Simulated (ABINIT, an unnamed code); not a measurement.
## CeAl: vibrational entropy S against temperature, fitted and tested on a withheld row

System: CeAl, 1 Ce and 1 Al in the cell, space group Pm-3m. Cell as run: a = 3.749, b = 3.749, c = 3.749 Å, angles 90.0, 90.0, 90.0°, 2 atoms.

Method: DFT PBEsol, scalar-relativistic, plane waves, PseudoDojo norm-conserving, 4f in core pseudopotentials (the lanthanide files made for PBE) (ABINIT 10.8.3). Settings shared by all rows: cutoff 20 Ha, 8×8×8 k-mesh, nonlocal form spherical harmonics, Gaussian occupations, smearing width 0.01 Ha, 2×2×2 q-mesh, DOS mesh 12×12×12. The files freeze the 4f shell of Ce into the core, so its moment is left out. ABINIT PseudoDojo and the unnamed code, PseudoDojo differ by 0.4 cm⁻¹ in the root mean square and by 1.2 cm⁻¹ at most, 0.5 % of the highest mode compared (acoustic modes at Γ left out; ABINIT's values are those before the sum rule). These are harmonic frequencies at zero temperature: anharmonic shifts and linewidths and thermal expansion are left out. Spin-orbit coupling is left out, which can matter for the heavy elements here. The 4f electrons are frozen in the core as for a trivalent ion, in files made for PBE, so their moments and any magnetic order are left out. The cutoff lies under the value recommended for these files.

Harmonic thermodynamic functions per atom, summed over the density of states scaled to three modes an atom; melting is ignored.

Computed values, one withheld:

| temperature (K) | vibrational entropy S (J/mol-atom/K) |
| --- | --- |
| 0 | 0.00 |
| 50 | 6.75 |
| 100 | 16.15 |
| 200 | 30.18 |
| 300 | 39.58 |
| 400 | 46.50 |
| 500 | ? |
| 600 | 56.42 |
| 700 | 60.22 |
| 800 | 63.53 |
| 900 | 66.45 |
| 1000 | 69.06 |

**Question.** Choose a law, fit it, and give the withheld vibrational entropy S (temperature = 500 K).

**Law.** At high temperature the harmonic entropy is S = 3R [ln(T/θ₀) + 1] + b/T², with kθ₀ the geometric mean of ħω, so S − 3R ln T is a straight line in 1/T² (3R = 24.943 J/(mol K), T in K). Only rows from 300 K up are used. In symbols, S − 3R ln T = c0 + c1 (10⁴/T²), with vibrational entropy S in J/mol-atom/K.

**Fit.** Least squares on 7 rows: the means are 0.0371096 for 10⁴/T² and -103.092 for S − 3R ln T; the sums about the means are Sxx = 0.00829651 and Sxy = 0.0451742. So c1 = Sxy/Sxx = 5.445 and c0 = -103.092 − c1 × 0.0371096 = -103.294.

```
temperature (K)    10⁴/T²  S − 3R ln T  computed     fit  computed − fit
            300   0.11111    -102.6917     39.58  39.583          -0.003
            400    0.0625    -102.9475     46.50  46.494           0.006
            600  0.027778    -103.1412     56.42  56.418           0.002
            700  0.020408    -103.1862     60.22  60.223          -0.003
            800  0.015625    -103.2069     63.53  63.528           0.002
            900  0.012346    -103.2249     66.45  66.448           0.002
           1000      0.01    -103.2429     69.06  69.063          -0.003
```

The intercept is 3R (1 − ln θ₀), so θ₀ = exp(1 − c0/3R) = 171 K, or 119 cm⁻¹.

**Prediction.** At temperature = 500 K, 10⁴/T² = 0.04, the fit gives S − 3R ln T = -103.0762, so the law predicts 51.937 J/mol-atom/K. The computed value is 51.94 J/mol-atom/K, within one unit of its last digit of the prediction. The row lies between fitted rows, so this is an interpolation.

Measured cost of this study's runs, whether or not they are used above (ABINIT, PBEsol, CeAl, 2 atoms, k-mesh 8×8×8, cutoff 20 Ha), on shared hosts:

| run | q-mesh | hardware | wall time |
| --- | --- | --- | --- |
| single point | – | 4 MPI ranks of Arm Neoverse V1 | 8.1 s |
| phonons by linear response | 2×2×2 | 4 MPI ranks of Arm Neoverse V1 | 5.9 min |
| phonon density of states | 2×2×2 | 1 thread of Arm Neoverse V1 | 0.56 s |

Each time is that of one step. Some steps read the files of earlier runs, which need not all be listed here.

[Host names and launcher messages were left out of these logs when they were recorded.]

[Logs are printed without paths, hosts, clocks, repeated set-up lines and the standing remarks that a program may print on its own settings, such as how far it seeks lower states.]

[Hosts, paths, dates, database ids (printed as entryN), source tags and the programs' standing remarks are cut or masked in the printed files.]
